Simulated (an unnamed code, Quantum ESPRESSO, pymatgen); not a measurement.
# SrVO3: relaxed cells against the measured structure

The experiment: a structure determination of SrVO3 (doi:10.1016/S0925-8388(02)01349-X, 2003; from the Crystallography Open Database) gives coordinates of symmetry Pm-3m and, in the standard setting, a = 3.8425 Å; the temperature isn't stated. Of 2 other database entries left by a screen for date, conditions and known doubts (one for each paper, copies merged, outliers from papers on other subjects dropped), 2 agree within 0.3 % on the edges; their volumes differ by -0.2 to -0.1 %. The calculations give a static lattice, without the thermal and zero-point expansion that the measured cell holds, so a cell somewhat smaller than measured can be the better one. How near does each level of theory come, and at what cost?

Program: the unnamed code. Level of theory: plane-wave DFT, scalar-relativistic, without spin-orbit coupling; levels PBE, LDA, PBEsol, RPBE, PBE+U and r2SCAN, program as each step says. Results are calculated unless marked as measured.

## Step 1: The starting structure

Symmetry: Pm-3m, No. 221, cubic system. Conventional cell: a = 3.842 Å, b = 3.842 Å, c = 3.842 Å, α = 90.00°, β = 90.00°, γ = 90.00°. Nearest to Sr lie 12 O at 2.72 Å. V has 6 O at 1.92 Å nearest. Nearest to O lie 2 V at 1.92 Å and 4 Sr at 2.72 Å. Farther neighbours and most contacts between anions are not listed.

## Step 2: PBE, the base run

PBE is the base level; it sets the cell against which the other runs are read. The cutoff is 420 eV.

input.yaml

```yaml
crystal:
  lattice:
    - [3.8425, 0.0, 0.0]
    - [0.0, 3.8425, 0.0]
    - [0.0, 0.0, 3.8425]
  atoms:
    - { symbol: Sr, position: [0.0, 0.0, 0.0] }
    - { symbol: V, position: [0.5, 0.5, 0.5], spin: 2.0 }
    - { symbol: O, position: [0.5, 0.0, 0.5] }
    - { symbol: O, position: [0.0, 0.5, 0.5] }
    - { symbol: O, position: [0.5, 0.5, 0.0] }
magnetization:
  spin_polarized: true
kpoints:
  mp_grid: { grid: [7, 7, 7] }
scf:
  occupations: { method: fermi_dirac, width: 0.05 }
hamiltonian:
  xc: pbe
  pseudopotentials: { kind: paw, paw: { folder: soft_1 } }
relax:
  f_tol: 0.01
  max_steps: 60
  cell: { stress_tol: 0.02 }
output:
  forces: true
  stress: true
  write_density: true
  write_potential: true
  elf: true
  volumetric_format: npy
```

Started as:

```console
$ dft run input.yaml --threads 4 --pin off --max-ram 10240MiB --backend cpu --events-out ev --progress --plain --runs-dir out
```

Numbers of over 12 decimals in the logs are rounded to 6 here.

The log of the run:

```text
Engine: dft, x86_64-unknown-linux-gnu
Pseudopotentials: kind: paw
Pseudopotential: Sr, paw, valence charge 10, recommended cutoff 420 eV (normal), soft_1/Sr.paw
Pseudopotential: V, paw, valence charge 13, recommended cutoff 420 eV (normal), soft_1/V.paw
Pseudopotential: O, paw, valence charge 6, recommended cutoff 420 eV (normal), soft_1/O.paw
Functional definition: PBE
  parameter kappa = 0.804
  parameter beta = 0.066725
  exchange = pbe_x(kappa = kappa, mu = beta*pi^2/3)
  correlation = pbe_c(beta = beta)
Crystal: 5 atoms, lattice volume = 56.734 Å³
Basis set: ecut = 420 eV, 1141 PW (Γ), exchange–correlation on 54×54×54 points (8 copies of the dense FFT grid, shifted against one another)
Bands: 27, of which v1, the nominal top of the filled ones, is band 21 counted from 1 (20 counted from 0)
Symmetry: 48 space group operations
Space group: Pm-3m (ITA 221), of the structure as read, at distance tolerance 3.8e-5 Å
Magnetic group: BNS 221.92 (UNI 1594), of the structure as read, at distance tolerance 3.8e-5 Å
k-points: 20 of 343
Non-local potential: Sr, projectors of the file, l = 0: 3, l = 1: 2, l = 2: 2
Non-local potential: V, projectors of the file, l = 0: 3, l = 1: 2, l = 2: 3, l = 3: 1
Non-local potential: O, projectors of the file, l = 0: 2, l = 1: 2, l = 2: 1
PAW form: soft (Blöchl's): semilocal exchange-correlation on the pseudo side does not see the compensation charge
PAW one-centre angular grid: Sr, 110 points (default); XC on 64 Gauss nodes
PAW one-centre angular grid: V, 590 points (default); XC on 64 Gauss nodes
PAW one-centre angular grid: O, 110 points (default); XC on 64 Gauss nodes
Initial density: superposition of atomic densities (chi_scale 0.1, normalization cell, long waves kept (reshape's long-wave potential 0.00 eV rms))
Starting moments: Σ|m| = 2 μB on 1 of 5 sites
Initial wavefunctions: pseudopotential atomic-orbital guess
Functional: x = pbe(κ = 0.804, μ = 0.219515), c = pbe(β = 0.066725)
SCF iter   1: F=—  HF=-8165.578638 eV  |F-HF|=—  |Δ(HF+E_count)|=         —  Δρ=4.32e-2 (↑4.32e-2 ↓2.94e-2)  dr2=1.52e0  dr2_m=3.91e-1  M=1.000 μB ∫|m|=1.388 μB  β_m=0.30  ethr=3.10e-3  ⟨swp⟩=7.3  Hψ=5297  notcnv=0
Mixer restart at iter 1: flushing history
preconditioner: auto → Kerker (q_TF=auto, 2.585 Å⁻¹)  [metal: Δε(μ)=0.052 eV  Ē_g=13.392 eV  σ=0.050 eV  W_gap=0.24  n_scr=18 (ndim 8)  ℏωp=27.4 eV  f_vac=0.000  D(μ)=2.64/eV (n_scr^D=26)]
spin=Collinear: Kerker preconditioning applied to the charge; magnetization (m = ρ↑ − ρ↓) channel mixes plain (no charge-response kernel on spin).
SCF iter   2: F=—  HF=-8165.161462 eV  |F-HF|=—  |Δ(HF+E_count)|=   4.17e-1  Δρ=2.88e-2 (↑2.88e-2 ↓2.37e-2)  dr2=8.04e-1  dr2_m=1.92e-1  M=1.000 μB ∫|m|=1.354 μB  β_m=0.60  ethr=3.10e-3  ⟨swp⟩=2.0  Hψ=1581  notcnv=0  defer=37
SCF iter   3: F=—  HF=-8165.151001 eV  |F-HF|=—  |Δ(HF+E_count)|=   1.05e-2  Δρ=1.02e-2 (↑7.04e-3 ↓1.02e-2)  dr2=9.00e-2  dr2_m=2.25e-2  M=0.944 μB ∫|m|=1.160 μB  β_m=0.76  ethr=1.96e-3  ⟨swp⟩=2.6  Hψ=2071  notcnv=0  defer=43
SCF iter   4: F=—  HF=-8165.485954 eV  |F-HF|=—  |Δ(HF+E_count)|=         —  Δρ=3.49e-2 (↑3.45e-2 ↓3.49e-2)  dr2=1.50e-2  dr2_m=6.22e-1  M=0.095 μB ∫|m|=0.204 μB  β_m=1.00  ethr=2.19e-4  ⟨swp⟩=2.5  Hψ=2002  notcnv=0  defer=43
Mixer restart at iter 4: flushing history
SCF iter   5: F=—  HF=-8165.304509 eV  |F-HF|=—  |Δ(HF+E_count)|=   1.81e-1  Δρ=3.12e-3 (↑3.12e-3 ↓3.05e-3)  dr2=4.64e-3  dr2_m=3.60e-3  M=0.072 μB ∫|m|=0.109 μB  β_m=0.76  ethr=1.22e-4  ⟨swp⟩=2.1  Hψ=2225  notcnv=0  defer=43
SCF iter   6: F=—  HF=-8165.305068 eV  |F-HF|=—  |Δ(HF+E_count)|=   5.59e-4  Δρ=1.83e-3 (↑1.83e-3 ↓1.82e-3)  dr2=6.30e-4  dr2_m=1.59e-3  M=0.051 μB ∫|m|=0.072 μB  β_m=0.88  ethr=1.13e-5  ⟨swp⟩=2.5  Hψ=1987  notcnv=0  defer=27
SCF iter   7: F=—  HF=-8165.305788 eV  |F-HF|=—  |Δ(HF+E_count)|=   7.19e-4  Δρ=9.69e-4 (↑9.69e-4 ↓8.52e-4)  dr2=3.54e-4  dr2_m=3.16e-4  M=0.023 μB ∫|m|=0.031 μB  β_m=0.94  ethr=1.54e-6  ⟨swp⟩=2.0  Hψ=2063  notcnv=0  defer=27
SCF iter   8: F=—  HF=-8165.305750 eV  |F-HF|=—  |Δ(HF+E_count)|=   3.73e-5  Δρ=2.41e-4 (↑2.36e-4 ↓2.41e-4)  dr2=4.59e-5  dr2_m=9.76e-6  M=0.003 μB ∫|m|=0.004 μB  β_m=0.97  ethr=8.65e-7  ⟨swp⟩=2.0  Hψ=1735  notcnv=0  defer=24
SCF iter   9: F=—  HF=-8165.306927 eV  |F-HF|=—  |Δ(HF+E_count)|=   1.18e-3  Δρ=9.22e-5 (↑9.22e-5 ↓5.56e-5)  dr2=9.26e-6  dr2_m=7.08e-7  M=0.001 μB ∫|m|=0.001 μB  β_m=0.89  ethr=1.12e-7  ⟨swp⟩=2.1  Hψ=1947  notcnv=0  defer=18
SCF iter  10: F=—  HF=-8165.306923 eV  |F-HF|=—  |Δ(HF+E_count)|=   3.60e-6  Δρ=4.24e-5 (↑3.82e-5 ↓4.24e-5)  dr2=3.63e-6  dr2_m=1.22e-8  M=0.000 μB ∫|m|=0.000 μB  β_m=0.95  ethr=2.26e-8  ⟨swp⟩=2.0  Hψ=1888  notcnv=0  defer=18
SCF iter  11: F=—  HF=-8165.306924 eV  |F-HF|=—  |Δ(HF+E_count)|=   4.46e-7  Δρ=6.99e-6 (↑6.68e-6 ↓6.99e-6)  dr2=7.89e-8  dr2_m=4.76e-9  M=0.000 μB ∫|m|=0.000 μB  β_m=0.97  ethr=8.85e-9  ⟨swp⟩=2.3  Hψ=1631  notcnv=0  defer=18
SCF iter  12: F=—  HF=-8165.306924 eV  |F-HF|=—  |Δ(HF+E_count)|=   6.21e-8  Δρ=7.17e-6 (↑7.17e-6 ↓4.36e-6)  dr2=1.69e-8  dr2_m=1.52e-8  M=0.000 μB ∫|m|=0.000 μB  β_m=0.99  ethr=1.93e-10  ⟨swp⟩=2.2  Hψ=1889  notcnv=0  defer=16
SCF iter  13: F=—  HF=-8165.306924 eV  |F-HF|=—  |Δ(HF+E_count)|=   6.18e-9  Δρ=1.52e-6 (↑7.21e-7 ↓1.52e-6)  dr2=2.31e-9  dr2_m=3.48e-10  M=-0.000 μB ∫|m|=0.000 μB  β_m=0.99  ethr=4.13e-11  ⟨swp⟩=2.4  Hψ=1888  notcnv=0  defer=16
SCF iter  14: F=-8165.306924 eV  HF=-8165.306924 eV  |F-HF|=2.18e-11  |Δ(HF+E_count)|=  8.75e-10  Δρ=3.55e-7 (↑2.39e-7 ↓3.55e-7)  dr2=1.26e-10  dr2_m=2.48e-11  M=0.000 μB ∫|m|=0.000 μB  ethr=5.64e-12  ⟨swp⟩=5.3  Hψ=5729  notcnv=0
WARN: the starting moments were not kept: the SCF closed with an absolute magnetisation of 2.5e-5 μB, where they sum to 2 μB in size (1 site). That is at most 0.1 of that sum. Measured as dr2_m measures the in/out step, that magnetisation stands 4.0e-10 eV from none, at or under the dr2_threshold of 1.0e-7 eV: it is no larger than a step whose dr2_m would equal this threshold. The system may hold no moment; this SCF  [...]
SCF 1 converged in 14 iterations: F = -8165.306924 eV  dr2 = 1.26e-10
  greatest PAW one-centre occupation: 1.000 electrons in one spin orbital (limit 2), on the V atom at site 1 (counted from 0), in its partial waves of l = 0
relax step   1: F+E_penalty+E_count = -8165.30692360 eV  Δ(F+E_penalty+E_count) = +0.000e0 eV  max|allowed force component| = 2.243e-29 eV/Å  Δτ_max = 0.0000 Å  P = +2.203 GPa  Ω = 56.734 Å³  (14 SCF iters, dr2 threshold 1.00e-7 eV, accepted)
[...]
relax step   2: F+E_penalty+E_count = -8165.30966817 eV  Δ(F+E_penalty+E_count) = -2.745e-3 eV  max|allowed force component| = 1.212e-29 eV/Å  Δτ_max = 0.0000 Å  P = +0.393 GPa  Ω = 57.270 Å³  energy of the carried Pulay correction = -1.573e-3 eV  (10 SCF iters, dr2 threshold 5.00e-7 eV, accepted)
[...]
relax step   3: F+E_penalty+E_count = -8165.30947115 eV  Δ(F+E_penalty+E_count) = +1.970e-4 eV  max|allowed force component| = 1.164e-29 eV/Å  Δτ_max = 0.0000 Å  P = +0.008 GPa  Ω = 57.387 Å³  energy of the carried Pulay correction = -1.916e-3 eV  (8 SCF iters, dr2 threshold 3.86e-7 eV, accepted)
[...]
relax step   4: F+E_penalty+E_count = -8165.31158909 eV  Δ(F+E_penalty+E_count) = -2.118e-3 eV  max|allowed force component| = 7.126e-30 eV/Å  Δτ_max = 0.0000 Å  P = +0.063 GPa  Ω = 57.387 Å³  stress off target by 6.30e-2 GPa  SCF on the basis re-selected at this cell (its energy is not comparable with the rows above)  (13 SCF iters)
[...]
relax step   5: F+E_penalty+E_count = -8165.31153740 eV  Δ(F+E_penalty+E_count) = +5.169e-5 eV  max|allowed force component| = 1.310e-29 eV/Å  Δτ_max = 0.0000 Å  P = +0.001 GPa  Ω = 57.407 Å³  energy of the carried Pulay correction = -5.554e-5 eV  (8 SCF iters, dr2 threshold 9.92e-9 eV, accepted)
[...]
relax step   6: F+E_penalty+E_count = -8165.31171168 eV  Δ(F+E_penalty+E_count) = -1.743e-4 eV  max|allowed force component| = 5.759e-30 eV/Å  Δτ_max = 0.0000 Å  P = +0.002 GPa  Ω = 57.407 Å³  stress off target by 2.41e-3 GPa  SCF on the basis re-selected at this cell (its energy is not comparable with the rows above)  (9 SCF iters)
basis re-selected at this cell: Δ(F+E_penalty+E_count) = -1.743e-4 eV, ΔP = +0.001 GPa vs the last step (what re-selecting the basis moved, of the pressure what is left beyond the Pulay correction that the steps carried, after the strain that the cell walked since its last selection, with what the two solves' SCF thresholds leave and, on support functions, any second-order correction that the steps lacked; it is no m [...]
SCF converged after 9 iterations
Magnetization: -0.0000 μB (20.5000 up, 20.5000 down)
Absolute magnetization: 0.0000 μB (∫|ρ↑−ρ↓|, with the PAW one-centre terms)
Spin contamination: 0.0000 ħ² per cell (⟨S²⟩ above its minimum at these occupations)
Per-site moments (μB) at R_I (Å): [(-7.910417869345221e-11, 1.125200), (-5.3657866126251095e-8, 0.795637), (2.4077942078266487e-9, 0.795637), (2.4077939725198367e-9, 0.795637), (2.4077941506917977e-9, 0.795637)]
Free energy (F): -8165.311712 eV
Harris-Foulkes:  -8165.311712 eV  (|F-HF|=9.09e-13)
Internal energy: -8165.299834 eV  (E = F + TS)
E sigma→0 (E₀):  -8165.305773 eV
Entropy (-TS):   -0.011878 eV (-2.376 meV/atom)
Fermi energy:    12.234262 eV
--- Per-component energies (eV) ---
  E_band       = -227.994258
  E_kinetic    = 1036.216972
  E_local      = -2755.547757  (includes V_loc(G=0)·N_el)
  E_nonlocal   = 466.504576
  E_hartree    = 991.598048
  E_xc         = -508.043863
  E_vxc        = -579.150955  (∫ρ·V_xc dr)
  E_paw        = -4300.460253  (= ΣΔE_a)
  E_vpaw       = -379.216866  (= ΣTr[D̂ρ^β])
  E_aug_tail   = 0.003703  (compensation charges beyond the density's cutoff)
  E_ewald      = -3095.571258
  E_smearing   = -0.011878  (= −TS)
  E_closure    = 0.000000  (closes the sum)
  Σ components = -8165.311712   (vs F -8165.311712, Δ=0.00e0)
--- Forces (eV/Å), atoms counted from 1 ---
  atom   1  Sr    -0.00000000    -0.00000000    -0.00000000
  atom   2  V      0.00000000    -0.00000000     0.00000000
  atom   3  O      0.00000000    -0.00000000     0.00000000
  atom   4  O      0.00000000     0.00000000    -0.00000000
  atom   5  O      0.00000000     0.00000000     0.00000000
  max |Σ_I F_I| component: 2.38e-29 eV/Å
--- Stress (GPa, compression-positive) ---
        0.002405       0.000000       0.000000
        0.000000       0.002405       0.000000
        0.000000       0.000000       0.002405
  P = ⅓ Tr σ = 0.0024 GPa (0.024 kbar)
--- Band table (eV; the first three rows and the last of 40) ---
  k-point 0 ↑: bands = [... 17 lower, 9.9132, 9.9132, 9.9132, 11.3914, 11.3914, 11.3914, 13.5758, 13.5758, ... 2 higher]
  k-point 1 ↑: bands = [... 17 lower, 9.3067, 9.7626, 9.7626, 11.4128, 11.8708, 11.8708, 13.5795, 14.1948, ... 2 higher]
  k-point 2 ↑: bands = [... 17 lower, 8.5522, 9.5892, 9.5892, 11.4616, 12.6641, 12.6641, 13.5854, 15.1646, ... 2 higher]
  k-point 19 ↓: bands = [... 17 lower, 10.1316, 10.1316, 10.2214, 13.7256, 13.7373, 13.7373, 17.4203, 17.4203, ... 2 higher]
--- Relaxed structure (4 steps of the walk, 4 accepted, 2 SCFs on fresh bases) ---
  F+E_penalty+E_count = -8165.31171168 eV   max|allowed force component| = 5.759e-30 eV/Å   (the final SCF, on the basis selected at the relaxed cell)
  cell:  # Å, volume = 57.4067 Å³
    - [3.857633, 0, 0]
    - [0, 3.857633, 0]
    - [0, 0, 3.857633]
  atoms:
    - { symbol: Sr, position: [0, 0, 0] }
    - { symbol: V, position: [0.5, 0.5, 0.5] }
    - { symbol: O, position: [0.5, 0, 0.5] }
    - { symbol: O, position: [0, 0.5, 0.5] }
    - { symbol: O, position: [0.5, 0.5, 0] }
```

Run time: 5.4 s. Hardware: 4 threads of AMD EPYC 9R14 (Zen 4), shared host; peak memory 0.5 GiB; 19 s of CPU time.

Relaxation path:

| step | energy less that of the first step (eV) | largest force component (eV/Å) | pressure (GPa) | volume (Å³) |
| --- | --- | --- | --- | --- |
| 1 | 0.0000 | 0.0000 | 2.20 | 56.73 |
| 2 | -0.0027 | 0.0000 | 0.39 | 57.27 |
| 3 | -0.0025 | 0.0000 | 0.01 | 57.39 |
| 4* | -0.0047 | 0.0000 | 0.06 | 57.39 |
| 5 | -0.0046 | 0.0000 | 0.00 | 57.41 |
| 6* | -0.0048 | 0.0000 | 0.00 | 57.41 |

Relaxation steps marked * repeat the geometry before them on a plane-wave basis chosen anew for their cell, so energy and pressure can jump there.

The run keeps the 48 symmetry operations that it works with, so distortions that break them were not tested.

| conventional cell, symmetrised | before | after | change |
| --- | --- | --- | --- |
| a (Å) | 3.842 | 3.858 | +0.4 % |
| b (Å) | 3.842 | 3.858 | +0.4 % |
| c (Å) | 3.842 | 3.858 | +0.4 % |
| volume (Å³/atom) | 11.35 | 11.48 | +1.2 % |

The relaxed structure:

```cif
data_structure
_symmetry_space_group_name_H-M 'P 1'
_symmetry_Int_Tables_number 1
_cell_length_a 3.8576
_cell_length_b 3.8576
_cell_length_c 3.8576
_cell_angle_alpha 90.000
_cell_angle_beta 90.000
_cell_angle_gamma 90.000
_cell_volume 57.41
loop_
_atom_site_label
_atom_site_type_symbol
_atom_site_fract_x
_atom_site_fract_y
_atom_site_fract_z
_atom_site_occupancy
Sr1 Sr 0.00000 0.00000 0.00000 1
V2 V 0.50000 0.50000 0.50000 1
O3 O 0.50000 0.00000 0.50000 1
O4 O 0.00000 0.50000 0.50000 1
O5 O 0.50000 0.50000 0.00000 1
```

Conventional cell: a = 3.8576 Å (+0.39 %); volume 11.481 Å³ an atom; the starting moments died out.

PBE: volume error +1.2 %.

ELF of down spins in the ac plane at fractional y = 0.500, with atoms of V and O within 0.2 Å of it. It is the smooth field of the valence electrons, not physical close to the nuclei.

Values, 14 rows by 14 columns, each cell a mean:
```
0.02 0.03 0.11 0.41 0.72 0.80 0.67 0.54 0.71 0.80 0.66 0.31 0.06 0.03
0.07 0.06 0.07 0.25 0.57 0.78 0.79 0.78 0.80 0.73 0.48 0.17 0.06 0.06
0.37 0.27 0.13 0.12 0.26 0.45 0.53 0.55 0.52 0.40 0.21 0.11 0.17 0.31
0.70 0.63 0.39 0.16 0.10 0.15 0.21 0.22 0.19 0.13 0.10 0.21 0.48 0.66
0.80 0.79 0.65 0.29 0.14 0.32 0.47 0.51 0.45 0.24 0.13 0.40 0.73 0.80
0.63 0.74 0.76 0.38 0.23 0.57 0.71 0.71 0.70 0.45 0.19 0.52 0.80 0.71
0.35 0.62 0.77 0.41 0.27 0.62 0.71 0.69 0.71 0.51 0.22 0.55 0.78 0.54
0.55 0.71 0.76 0.39 0.24 0.59 0.71 0.71 0.71 0.47 0.21 0.53 0.79 0.67
0.78 0.80 0.71 0.33 0.17 0.42 0.59 0.62 0.57 0.32 0.15 0.45 0.78 0.80
0.76 0.70 0.48 0.19 0.10 0.17 0.24 0.27 0.23 0.14 0.10 0.26 0.57 0.72
0.48 0.38 0.19 0.11 0.19 0.33 0.39 0.41 0.38 0.29 0.16 0.12 0.25 0.41
0.14 0.10 0.08 0.19 0.48 0.71 0.76 0.77 0.76 0.65 0.39 0.13 0.07 0.11
0.03 0.03 0.10 0.38 0.70 0.80 0.71 0.62 0.74 0.79 0.63 0.27 0.06 0.03
0.02 0.03 0.14 0.48 0.76 0.78 0.55 0.35 0.63 0.80 0.70 0.37 0.07 0.02
```
Columns run along a (3.9 Å), rows up along c (3.9 Å). Atoms in or near the plane, at fractional coordinates: V at (0.50, 0.50), O at (0.00, 0.50), O at (0.50, 0.00).

Electrostatic potential energy in the ac plane at fractional y = 0.500, with atoms of V and O within 0.2 Å of it. With pseudopotentials it is smooth inside the atoms' cores, unlike the true potential.

Values in eV, 14 rows by 14 columns, each cell a mean:
```
 14  14  14  14  10 -13 -27 -30 -25  -5  13  15  14  14
 14  14  15  14  13   1 -15 -19 -12   7  14  15  15  14
 15  15  15  14  12   9   4   1   6  10  13  14  15  15
 12  13  14  12   9   2  -6  -9  -4   4  10  13  14  13
 -9  -2   9  10   1 -16 -25 -28 -24 -11   4  10   7  -5
-28 -23  -4   5 -10 -28 -31 -30 -31 -24  -4   6 -12 -25
-31 -28 -12   2 -15 -30 -29 -27 -30 -28  -9   1 -19 -30
-29 -25  -7   4 -12 -29 -30 -29 -31 -25  -6   4 -15 -27
-18 -10   6   8  -3 -22 -29 -30 -28 -16   2   9   1 -13
  8  11  13  12   7  -3 -12 -15 -10   1   9  12  13  10
 15  14  14  14  12   8   4   2   5  10  12  14  14  14
 14  14  15  14  13   6  -7 -12  -4   9  14  15  15  14
 14  14  14  14  11 -10 -25 -28 -23  -2  13  15  14  14
 13  14  14  15   8 -18 -29 -31 -28  -9  12  15  14  14
```
Columns run along a (3.9 Å; values clipped at the 3rd and 97th percentile), rows up along c (3.9 Å). Atoms in or near the plane, at fractional coordinates: V at (0.50, 0.50), O at (0.00, 0.50), O at (0.50, 0.00).

## Step 3: LDA

The local density approximation comes next; it usually gives cells that are too small.

Edit input.yaml of step 2 so:

```diff
@@ -18,4 +18,4 @@
 hamiltonian:
-  xc: pbe
-  pseudopotentials: { kind: paw, paw: { folder: soft_1 } }
+  xc: lda
+  pseudopotentials: { kind: paw, paw: { folder: soft_1 }, xc_functional: pbe }
 relax:
@@ -27,5 +27 @@
   stress: true
-  write_density: true
-  write_potential: true
-  elf: true
-  volumetric_format: npy
```

The log of the run:

```text
[...]
Crystal: 5 atoms, lattice volume = 56.734 Å³
Basis set: ecut = 420 eV, 1141 PW (Γ)
Bands: 27, of which v1, the nominal top of the filled ones, is band 21 counted from 1 (20 counted from 0)
Symmetry: 48 space group operations
[...]
k-points: 20 of 343
[...]
Starting moments: Σ|m| = 2 μB on 1 of 5 sites
[...]
--- Relaxed structure (5 steps of the walk, 5 accepted, 2 SCFs on fresh bases) ---
[...]
cell:  # Å, volume = 53.7108 Å³
    - [3.773003, 0, 0]
    - [0, 3.773003, 0]
    - [0, 0, 3.773003]
  atoms:
    - { symbol: Sr, position: [0, 0, 0] }
    - { symbol: V, position: [0.5, 0.5, 0.5] }
    - { symbol: O, position: [0.5, 0, 0.5] }
    - { symbol: O, position: [0, 0.5, 0.5] }
    - { symbol: O, position: [0.5, 0.5, 0] }
[key lines of the parts left out:]
SCF converged after 7 iterations
Magnetization: -0.0000 μB (20.5000 up, 20.5000 down)
Free energy (F): -7977.741321 eV
Fermi energy:    12.968317 eV
P = ⅓ Tr σ = -0.0052 GPa (-0.052 kbar)
```

Elapsed: 5.2 s, on 4 threads; peak memory 0.49 GiB.

The PAW files were generated with PBE; the program regenerates their frozen core and local potential for this functional.

Conventional cell: a = 3.7730 Å (-1.81 %); volume 10.742 Å³ an atom; the starting moments died out.

LDA: volume error -5.3 %, against +1.2 % for PBE; the edges move by 2.19 % at most.

(Continued in part 2 of 2.)

[Logs are printed without paths, hosts, clocks, repeated set-up lines and the standing remarks that a program may print on its own settings, such as how far it seeks lower states.]

[Hosts, paths, dates, database ids (printed as entryN), source tags and the programs' standing remarks are cut or masked in the printed files.]

[Quantum ESPRESSO's closing line is left out.]

[This study's Quantum ESPRESSO runs used version 7.5.]
